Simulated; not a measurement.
# Charge state +2 of Cd_i (4-fold void) in CdS (F-43m)

One charge state (+2) of a self-interstitial in CdS (F-43m), run in a cell of 54 host atoms with 1 Cd put in.

Program: an electronic-structure code. Level of theory: plane-wave PAW DFT, r2SCAN; relaxation and single points of a defect supercell at fixed charge in a uniform background. Results are calculated unless marked as measured.

### 1. The structure

The cell holds 55 atoms: 28 Cd and 27 S. Cell: a = 12.471 Å, b = 12.471 Å, c = 12.471 Å, α = 60.0°, β = 60.0°, γ = 60.0°. It derives from CdS (space group F-43m). Nearest the centre at fractional (0.083, 0.750, 0.750): Cd55 at 0.00 Å, Cd17 at 2.55 Å, Cd13 at 2.55 Å, Cd5 at 2.55 Å, Cd35 at 2.55 Å, S52 at 2.94 Å, S48 at 2.94 Å, S54 at 2.94 Å. The cell carries charge +2.

Screening for the image-charge correction: ε∞ = 6.49, ε0 = 10.34, computed on the host (DFPT, PBEsol, on the r2SCAN cell), and a cell off the functional's own equilibrium shifts the ionic part.

The cell's shortest repeat is 12.5 Å.

### 2. Relaxation, r2SCAN

Random displacements of about 0.05 Å break the site symmetry at the start, so that the relaxation can reach a distorted minimum if there is one. Forces are taken at one point at (¼, ¼, ¼). The cell holds 2 electrons fewer than the neutral one, with a uniform background that keeps it neutral on the whole.

qp2.relax/input.yaml

```yaml
crystal:
  lattice:
    - [0.0, 8.81802939, 8.81802939]
    - [8.81802939, 0.0, 8.81802939]
    - [8.81802939, 8.81802939, 0.0]
  atoms:
    - { symbol: Cd, position: [0.0, 0.0, 0.0] }
    - { symbol: S, position: [0.25, 0.25, 0.25] }
    - { symbol: Cd, position: [0.0, 0.0, 0.33333333] }
    - { symbol: S, position: [0.25, 0.25, 0.58333333] }
    - { symbol: Cd, position: [0.0, 0.0, 0.66666667] }
    - { symbol: S, position: [0.25, 0.25, 0.91666667] }
    - { symbol: Cd, position: [0.0, 0.33333333, 0.0] }
    - { symbol: S, position: [0.25, 0.58333333, 0.25] }
    - { symbol: Cd, position: [0.0, 0.33333333, 0.33333333] }
    - { symbol: S, position: [0.25, 0.58333333, 0.58333333] }
    - { symbol: Cd, position: [0.0, 0.33333333, 0.66666667] }
    - { symbol: S, position: [0.25, 0.58333333, 0.91666667] }
    - { symbol: Cd, position: [0.0, 0.66666667, 0.0] }
    - { symbol: S, position: [0.25, 0.91666667, 0.25] }
    - { symbol: Cd, position: [0.0, 0.66666667, 0.33333333] }
    - { symbol: S, position: [0.25, 0.91666667, 0.58333333] }
    - { symbol: Cd, position: [0.0, 0.66666667, 0.66666667] }
    - { symbol: S, position: [0.25, 0.91666667, 0.91666667] }
    - { symbol: Cd, position: [0.33333333, 0.0, 0.0] }
    - { symbol: S, position: [0.58333333, 0.25, 0.25] }
    - { symbol: Cd, position: [0.33333333, 0.0, 0.33333333] }
    - { symbol: S, position: [0.58333333, 0.25, 0.58333333] }
    - { symbol: Cd, position: [0.33333333, 0.0, 0.66666667] }
    - { symbol: S, position: [0.58333333, 0.25, 0.91666667] }
    - { symbol: Cd, position: [0.33333333, 0.33333333, 0.0] }
    - { symbol: S, position: [0.58333333, 0.58333333, 0.25] }
    - { symbol: Cd, position: [0.33333333, 0.33333333, 0.33333333] }
    - { symbol: S, position: [0.58333333, 0.58333333, 0.58333333] }
    - { symbol: Cd, position: [0.33333333, 0.33333333, 0.66666667] }
    - { symbol: S, position: [0.58333333, 0.58333333, 0.91666667] }
    - { symbol: Cd, position: [0.33333333, 0.66666667, 0.0] }
    - { symbol: S, position: [0.58333333, 0.91666667, 0.25] }
    - { symbol: Cd, position: [0.33333333, 0.66666667, 0.33333333] }
    - { symbol: S, position: [0.58333333, 0.91666667, 0.58333333] }
    - { symbol: Cd, position: [0.33333333, 0.66666667, 0.66666667] }
    - { symbol: S, position: [0.58333333, 0.91666667, 0.91666667] }
    - { symbol: Cd, position: [0.66666667, 0.0, 0.0] }
    - { symbol: S, position: [0.91666667, 0.25, 0.25] }
    - { symbol: Cd, position: [0.66666667, 0.0, 0.33333333] }
    - { symbol: S, position: [0.91666667, 0.25, 0.58333333] }
    - { symbol: Cd, position: [0.66666667, 0.0, 0.66666667] }
    - { symbol: S, position: [0.91666667, 0.25, 0.91666667] }
    - { symbol: Cd, position: [0.66666667, 0.33333333, 0.0] }
    - { symbol: S, position: [0.91666667, 0.58333333, 0.25] }
    - { symbol: Cd, position: [0.66666667, 0.33333333, 0.33333333] }
    - { symbol: S, position: [0.91666667, 0.58333333, 0.58333333] }
    - { symbol: Cd, position: [0.66666667, 0.33333333, 0.66666667] }
    - { symbol: S, position: [0.91666667, 0.58333333, 0.91666667] }
    - { symbol: Cd, position: [0.66666667, 0.66666667, 0.0] }
    - { symbol: S, position: [0.91666667, 0.91666667, 0.25] }
    - { symbol: Cd, position: [0.66666667, 0.66666667, 0.33333333] }
    - { symbol: S, position: [0.91666667, 0.91666667, 0.58333333] }
    - { symbol: Cd, position: [0.66666667, 0.66666667, 0.66666667] }
    - { symbol: S, position: [0.91666667, 0.91666667, 0.91666667] }
    - { symbol: Cd, position: [0.083333, 0.75, 0.75] }
  host:
    repeats: [3, 3, 3]
    atoms:
      - { symbol: Cd, position: [0.0, 0.0, 0.0] }
      - { symbol: S, position: [0.75, 0.75, 0.75] }
total_charge: 2
basis:
  ecutwfc: 500
  xc_grid: 2
hamiltonian:
  xc: r2scan
  pseudopotentials: { kind: paw, paw: { folder: soft_1 } }
kpoints:
  mp_grid: { grid: [1, 1, 1], shift: [0.25, 0.25, 0.25] }
scf:
  occupations: { method: fixed }
  max_iter: 80
output:
  forces: true
  charged_corrections:
    epsilon: 6.49
    static_epsilon: 10.34
    defect_position: [0.083333, 0.75, 0.75]
relax:
  f_tol: 0.02
  max_steps: 80
  random_displacement: { amplitude: 0.05, seed: 8019 }
checkpoint:
  write: "../qp2.relax.run"
  compress: false
  write_wavefunctions: true
  write_every: 100000
```

Started as:

```console
$ dft run input.yaml --threads 6 --pin off --max-ram 37683MiB --backend cuda --events-out ev --progress --plain --runs-dir out
```

Numbers of over 12 decimals in the logs are rounded to 6 here.

The program printed:

```text
[... repeated set-up lines and file paths are left out, and long positions are rounded to six places ...]
Engine: dft, x86_64-unknown-linux-gnu
Pseudopotentials: kind: paw
Pseudopotential: Cd, paw, valence charge 20, recommended cutoff 500 eV (meta_gga), soft_1/Cd.paw
Pseudopotential: S, paw, valence charge 6, recommended cutoff 500 eV (meta_gga), soft_1/S.paw
Functional definition: r2SCAN
  parameter k0 = 0.174
  parameter k1 = 0.065
  parameter a1 = 4.9479
  exchange = r2scan_x(k0 = k0, k1 = k1, a1 = a1)
  correlation = r2scan_c
device memory: the entry about to start is reckoned to put 6.4 GiB on a device that reports 78.6 GiB free
GPU FFT provider: cuFFT
GPU libraries: cuBLAS 13.8.2, cuFFT 12.4.0, cuSOLVER 12.3.4
Crystal: 55 atoms, lattice volume = 1371.338 Å³
Basis set: ecut = 500 eV, 34717 PW (Γ), exchange–correlation on 192×192×192 points (8 copies of the dense FFT grid, shifted against one another)
Bands: 432, of which v1, the nominal top of the filled ones, is band 360 counted from 1 (359 counted from 0)
Symmetry: 1 space group operations
k-points: 1
Non-local potential: Cd, projectors of the file, l = 0: 3, l = 1: 2, l = 2: 2, l = 3: 1
Non-local potential: S, projectors of the file, l = 0: 2, l = 1: 2, l = 2: 1
PAW form: soft (Blöchl's): semilocal exchange-correlation on the pseudo side does not see the compensation charge
PAW frozen core: Cd, regenerated for the run's functional (the file was generated under x = pbe(κ = 0.804, μ = 0.219515), c = pbe(β = 0.066725))
PAW frozen core: S, regenerated for the run's functional (the file was generated under x = pbe(κ = 0.804, μ = 0.219515), c = pbe(β = 0.066725))
PAW one-centre angular grid: Cd, 590 points (default); XC on 160 Gauss nodes
PAW one-centre angular grid: S, 302 points (default); XC on 160 Gauss nodes
Initial density: superposition of atomic densities (chi_scale 0.1, normalization cell, long waves kept (reshape's long-wave potential 0.14 eV rms))
Initial wavefunctions: pseudopotential atomic-orbital guess
GPU buffer pool allocated for 884736 grid points (all kernels)
GPU transforms: local potential: pruned to the plane-wave sphere, on 90×90×90; band sums: pruned to the plane-wave sphere, on 96×96×96
Functional: x = r2scan, c = r2scan; τ floored in thin density (d = 2e-4 eV/Å³)
iter 1 solved again at ethr=2.33e-3 eV; its pass at ethr=3.10e-3 eV (dr2=1.68e1 eV) is discarded
SCF iter   1: F=—  HF=-256023.534133 eV  |F-HF|=—  |Δ(HF+E_count)|=         —  Δρ=3.87e-2  dr2=1.69e1  dr2_τ=3.55e-1  ethr=2.33e-3  ⟨swp⟩=1.0  Hψ=1885  notcnv=0  defer=66
preconditioner: auto → Resta (q_TF=auto, 2.451 Å⁻¹)  ε∞=4.2  [insulator: Δε(μ)=1.259 eV  Ē_g=12.545 eV  n_scr=330 (ndim 8)  ℏωp=22.3 eV  f_vac=0.082  ε∞_Penn≈4.2]
SCF iter   2: F=—  HF=-256020.851591 eV  |F-HF|=—  |Δ(HF+E_count)|=    2.68e0  Δρ=1.65e-2  dr2=3.24e0  dr2_τ=3.50e-1  ethr=2.33e-3  ⟨swp⟩=2.0  Hψ=589  notcnv=0  defer=70
SCF iter   3: F=—  HF=-256021.441432 eV  |F-HF|=—  |Δ(HF+E_count)|=   5.90e-1  Δρ=6.24e-3  dr2=5.28e-1  dr2_τ=8.84e-3  ethr=4.50e-4  ⟨swp⟩=2.0  Hψ=492  notcnv=0  defer=70
SCF iter   4: F=—  HF=-256021.524101 eV  |F-HF|=—  |Δ(HF+E_count)|=   8.27e-2  Δρ=1.17e-3  dr2=1.80e-2  dr2_τ=6.32e-4  ethr=7.34e-5  ⟨swp⟩=2.0  Hψ=616  notcnv=0  defer=70
SCF iter   5: F=—  HF=-256021.539178 eV  |F-HF|=—  |Δ(HF+E_count)|=   1.51e-2  Δρ=3.02e-4  dr2=1.56e-3  dr2_τ=7.14e-5  ethr=2.50e-6  ⟨swp⟩=2.0  Hψ=616  notcnv=0  defer=70
SCF iter   6: F=—  HF=-256021.542967 eV  |F-HF|=—  |Δ(HF+E_count)|=   3.79e-3  Δρ=1.12e-4  dr2=1.57e-4  dr2_τ=9.19e-6  ethr=2.17e-7  ⟨swp⟩=2.0  Hψ=766  notcnv=0  defer=70
SCF iter   7: F=—  HF=-256021.542966 eV  |F-HF|=—  |Δ(HF+E_count)|=   1.29e-6  Δρ=3.86e-5  dr2=1.54e-5  dr2_τ=8.77e-7  ethr=2.18e-8  ⟨swp⟩=2.0  Hψ=726  notcnv=0  defer=70
SCF iter   8: F=-256021.542967 eV  HF=-256021.542967 eV  |F-HF|=2.77e-7  |Δ(HF+E_count)|=   1.56e-6  Δρ=1.02e-5  dr2=1.38e-6  dr2_τ=1.15e-7  ethr=1.39e-9  ⟨swp⟩=4.0  Hψ=1403  notcnv=0
SCF 1 converged in 8 iterations: F = -256021.542967 eV  dr2 = 1.38e-6
  greatest PAW one-centre occupation: 1.002 electrons in one spin orbital (limit 2), on the Cd atom at site 34 (counted from 0), in its partial waves of l = 0
relax step   1: F+E_penalty+E_count = -256021.54296747 eV  Δ(F+E_penalty+E_count) = +0.000e0 eV  max|allowed force component| = 2.205e0 eV/Å  Δτ_max = 0.0000 Å  (8 SCF iters, dr2 threshold 1.00e-5 eV, accepted)
[... the SCF cycles and remarks between the steps are left out from here to the last step ...]
relax step   2: F+E_penalty+E_count = -256023.34044654 eV  Δ(F+E_penalty+E_count) = -1.797e0 eV  max|allowed force component| = 4.990e-1 eV/Å  Δτ_max = 0.1985 Å  (6 SCF iters, dr2 threshold 1.00e-4 eV, accepted)
relax step   3: F+E_penalty+E_count = -256023.73077904 eV  Δ(F+E_penalty+E_count) = -3.903e-1 eV  max|allowed force component| = 1.813e-1 eV/Å  Δτ_max = 0.1519 Å  (7 SCF iters, dr2 threshold 1.56e-5 eV, accepted)
relax step   4: F+E_penalty+E_count = -256023.74389532 eV  Δ(F+E_penalty+E_count) = -1.312e-2 eV  max|allowed force component| = 6.803e-2 eV/Å  Δτ_max = 0.0434 Å  (7 SCF iters, dr2 threshold 2.05e-6 eV, accepted)
relax step   5: F+E_penalty+E_count = -256023.74818746 eV  Δ(F+E_penalty+E_count) = -4.292e-3 eV  max|allowed force component| = 3.821e-2 eV/Å  Δτ_max = 0.0339 Å  (7 SCF iters, dr2 threshold 6.11e-7 eV, accepted)
SCF iter   1: F=—  HF=-256023.650045 eV  |F-HF|=—  |Δ(HF+E_count)|=         —  Δρ=7.52e-4  dr2=5.74e-3  dr2_τ=1.53e-1  ethr=7.27e-6  ⟨swp⟩=5.0  Hψ=1019  notcnv=0  defer=70
SCF iter   2: F=—  HF=-256023.732297 eV  |F-HF|=—  |Δ(HF+E_count)|=   8.23e-2  Δρ=3.00e-4  dr2=5.33e-4  dr2_τ=1.22e-4  ethr=7.98e-7  ⟨swp⟩=3.0  Hψ=924  notcnv=0  defer=70
SCF iter   3: F=—  HF=-256023.731990 eV  |F-HF|=—  |Δ(HF+E_count)|=   3.07e-4  Δρ=1.62e-4  dr2=1.89e-4  dr2_τ=2.49e-5  ethr=7.41e-8  ⟨swp⟩=2.0  Hψ=650  notcnv=0  defer=70
SCF iter   4: F=—  HF=-256023.732296 eV  |F-HF|=—  |Δ(HF+E_count)|=   3.06e-4  Δρ=3.10e-5  dr2=2.01e-5  dr2_τ=3.81e-7  ethr=2.62e-8  ⟨swp⟩=2.0  Hψ=727  notcnv=0  defer=65
SCF iter   5: F=—  HF=-256023.751285 eV  |F-HF|=—  |Δ(HF+E_count)|=   1.90e-2  Δρ=1.29e-5  dr2=2.23e-6  dr2_τ=3.77e-8  ethr=2.79e-9  ⟨swp⟩=2.0  Hψ=687  notcnv=0  defer=65
SCF iter   6: F=—  HF=-256023.751285 eV  |F-HF|=—  |Δ(HF+E_count)|=   1.03e-7  Δρ=4.56e-6  dr2=2.63e-7  dr2_τ=1.16e-8  ethr=3.10e-10  ⟨swp⟩=2.0  Hψ=723  notcnv=0  defer=65
SCF iter   7: F=-256023.751285 eV  HF=-256023.751285 eV  |F-HF|=9.60e-10  |Δ(HF+E_count)|=   6.33e-8  Δρ=1.03e-6  dr2=1.99e-8  dr2_τ=7.62e-10  ethr=1.39e-11  ⟨swp⟩=5.0  Hψ=1403  notcnv=0
SCF 6 converged in 7 iterations: F = -256023.751285 eV  dr2 = 1.99e-8
relax step   6: F+E_penalty+E_count = -256023.75128532 eV  Δ(F+E_penalty+E_count) = -3.098e-3 eV  max|allowed force component| = 5.805e-3 eV/Å  Δτ_max = 0.0150 Å  (7 SCF iters, accepted)
NSCF: frozen V_eff on 1 k-points
the band table was solved once a step of the walk had ended and its energy, with any forces and stress, was formed, with the checks that follow a solve (2259 applications of the Hamiltonian). They found nothing against the state; [...]
iter 1 solved again at ethr=2.80e-12 eV; its pass at ethr=3.10e-3 eV (dr2=2.02e-8 eV) is discarded
SCF iter   1: F=—  HF=-256023.751285 eV  |F-HF|=—  |Δ(HF+E_count)|=         —  Δρ=1.03e-6  dr2=1.99e-8  dr2_τ=7.60e-10  ethr=2.80e-12  ⟨swp⟩=2.0  Hψ=1559  notcnv=0
SCF iter   2: F=-256023.751285 eV  HF=-256023.751285 eV  |F-HF|=9.02e-10  |Δ(HF+E_count)|=   1.08e-9  Δρ=6.22e-7  dr2=7.71e-9  dr2_τ=2.45e-10  ethr=2.76e-12  ⟨swp⟩=3.0  Hψ=938  notcnv=0
SCF 7 converged in 2 iterations: F = -256023.751285 eV  dr2 = 7.71e-9
NSCF: frozen V_eff on 1 k-points
the band table was solved once a step of the walk had ended and its energy, with any forces and stress, was formed, with the checks that follow a solve (1675 applications of the Hamiltonian). They found nothing against the state; [...]
SCF converged after 2 iterations
Free energy (F): -256023.751285 eV
Harris-Foulkes:  -256023.751285 eV  (|F-HF|=9.02e-10)
Internal energy: -256023.751285 eV  (E = F + TS)
E sigma→0 (E₀):  -256023.751285 eV
Fermi energy:    6.580802 eV
--- Per-component energies (eV) ---
  E_band       = -14967.445326
  E_kinetic    = 15160.921291
  E_local      = -113789.841727  (includes V_loc(G=0)·N_el)
  E_nonlocal   = 4327.469789
  E_hartree    = 51872.463818
  E_xc         = -6408.092153
  E_vxc        = -8440.889005  (∫ρ·V_xc dr)
  E_paw        = -132072.457685  (= ΣΔE_a)
  E_vpaw       = -16497.689443  (= ΣTr[D̂ρ^β])
  E_aug_tail   = 0.000396  (compensation charges beyond the density's cutoff)
  E_vtau       = 527.657030  (kinetic-family band-sum trace: ∫τ·v_τ [+ j·A + Jᵃ·Aᵃ] dr)
  E_ewald      = -75095.437900
  E_core_change = -18.777114  (= ΣΔE_core)
  E_smearing   = -0.000000  (= −TS)
  E_closure    = 0.000000  (closes the sum)
  E_deformation_potential = 25.553867  (in the stress; not in F)
  Σ components = -256023.751285   (vs F -256023.751285, Δ=0.00e0)
--- Forces (eV/Å), atoms counted from 1 ---
  atom   1  Cd     0.00176519     0.00102959     0.00230338
  atom   2  S     -0.00158162     0.00071263     0.00286529
  [... 2 atoms left out ...]
  atom   5  Cd    -0.00055950    -0.00182114    -0.00295330
  [... 4 atoms left out ...]
  atom  10  S     -0.00578588     0.00269961     0.00169114
  [... 1 atom left out ...]
  atom  12  S      0.00093242    -0.00027586     0.00060243
  atom  13  Cd     0.00173171    -0.00223067    -0.00322289
  [... 3 atoms left out ...]
  atom  17  Cd     0.00260173    -0.00229216     0.00026483
  [... 17 atoms left out ...]
  atom  35  Cd    -0.00258002    -0.00103516     0.00400339
  [... 12 atoms left out ...]
  atom  48  S      0.00195405     0.00531434    -0.00403714
  [... 3 atoms left out ...]
  atom  52  S      0.00020145    -0.00478148     0.00220326
  [... 1 atom left out ...]
  atom  54  S      0.00036460     0.00319723     0.00017434
  atom  55  Cd     0.00225198     0.00519045     0.00166548
  max |Σ_I F_I| component: 9.12e-4 eV/Å
--- Charged-cell corrections in eV (Makov–Payne, q = +2.000 e, ε = 10.340) ---
  F (periodic)     = -256023.751285  (uncorrected; the corrections below are reported, never added to it)
  E_corr1          = +0.724079  (monopole, q²α_M/2εL)
  F Makov-Payne    = -256023.027206  (F + E_corr1; no measured alignment; for a localised charge, not one spread in a band: unchecked)
  no potential alignment in this run, which stands beside a crystal: run the host's input off dft write-host-input, and read the two finished runs by dft place-levels (neither reads a slab, a wire or a sheet, whose cell leaves a vacuum)
--- Band table (eV) ---
  k-point 0: bands = ["-98.6219", "-97.8762", "-97.8733", "-97.8722", [... 424 left out ...] "14.2049", "14.2525", "14.2540", "14.3291"]
--- Relaxed structure (6 steps of the walk, 6 accepted, 0 SCFs on fresh bases) ---
  F+E_penalty+E_count = -256023.75128532 eV   max|allowed force component| = 5.805e-3 eV/Å
  atoms:
    - { symbol: Cd, position: [0.001809, -0.000376, -0.000554] }
    - { symbol: S, position: [0.252120, 0.249862, 0.249838] }
    [... 2 atoms left out ...]
    - { symbol: Cd, position: [-0.010982, 0.032534, 0.654980] }
    [... 4 atoms left out ...]
    - { symbol: S, position: [0.243919, 0.589253, 0.589151] }
    [... 1 atom left out ...]
    - { symbol: S, position: [0.244597, 0.589494, 0.911344] }
    - { symbol: Cd, position: [-0.010981, 0.655490, 0.031785] }
    [... 3 atoms left out ...]
    - { symbol: Cd, position: [-0.011217, 0.655163, 0.655160] }
    [... 17 atoms left out ...]
    - { symbol: Cd, position: [0.365008, 0.655365, 0.655834] }
    [... 12 atoms left out ...]
    - { symbol: S, position: [0.922591, 0.589272, 0.910454] }
    [... 3 atoms left out ...]
    - { symbol: S, position: [0.922627, 0.910740, 0.589111] }
    [... 1 atom left out ...]
    - { symbol: S, position: [0.923015, 0.911404, 0.910866] }
    - { symbol: Cd, position: [0.082576, 0.750318, 0.749384] }
```

Elapsed: 11 s, on 1 × NVIDIA H100 80GB HBM3 with 6 threads of AMD EPYC 7R13 (Zen 3), shared host; peak memory 2.3 GiB; 19 s of CPU time.

Step by step:

| step | energy less that of the first step (eV) | largest force component (eV/Å) |
| --- | --- | --- |
| 1 | 0.0000 | 2.2052 |
| 2 | -1.7975 | 0.4990 |
| 3 | -2.1878 | 0.1813 |
| 4 | -2.2009 | 0.0680 |
| 5 | -2.2052 | 0.0382 |
| 6 | -2.2083 | 0.0058 |

The atoms that moved most (Å, from the sites as typed, ahead of the random displacement, the mean shift of all atoms taken out):

| atom | dx | dy | dz | length |
| --- | --- | --- | --- | --- |
| Cd17 | -0.205 | -0.202 | -0.204 | 0.353 |
| Cd5 | 0.181 | -0.202 | 0.186 | 0.329 |
| Cd13 | 0.179 | 0.181 | -0.199 | 0.323 |
| Cd35 | -0.198 | 0.182 | 0.176 | 0.321 |
| S46 | -0.117 | -0.119 | -0.118 | 0.205 |
| S40 | 0.109 | -0.098 | 0.110 | 0.183 |
| S44 | 0.108 | 0.105 | -0.095 | 0.178 |
| S28 | -0.093 | 0.105 | 0.106 | 0.176 |

The largest force component ends at 0.0058 eV/Å, within the tolerance of 0.02 eV/Å. The energy fell by 2.21 eV, counted from the randomly displaced start.

Neighbours of Cd55 at the end:

| atom | distance (Å) |
| --- | --- |
| S52 | 2.824 |
| S48 | 2.831 |
| S10 | 2.833 |
| S54 | 2.844 |
| S16 | 2.849 |
| S12 | 2.857 |
| Cd5 | 2.874 |
| Cd13 | 2.875 |
| Cd35 | 2.876 |
| Cd17 | 2.883 |

(Continued in part 2 of 2.)

[Logs are printed without paths, hosts, clocks, repeated set-up lines and the standing remarks that a program may print on its own settings, such as how far it seeks lower states.]

[Hosts, paths, dates, database ids (printed as entryN), source tags and the programs' standing remarks are cut or masked in the printed files.]

[A defect's name tells the site on which it was built; relaxed atoms can leave that site.]

[For some hosts the program warned that the k-mesh of the response run may be too coarse for force constants and the static dielectric constant; such warnings are not shown here.]
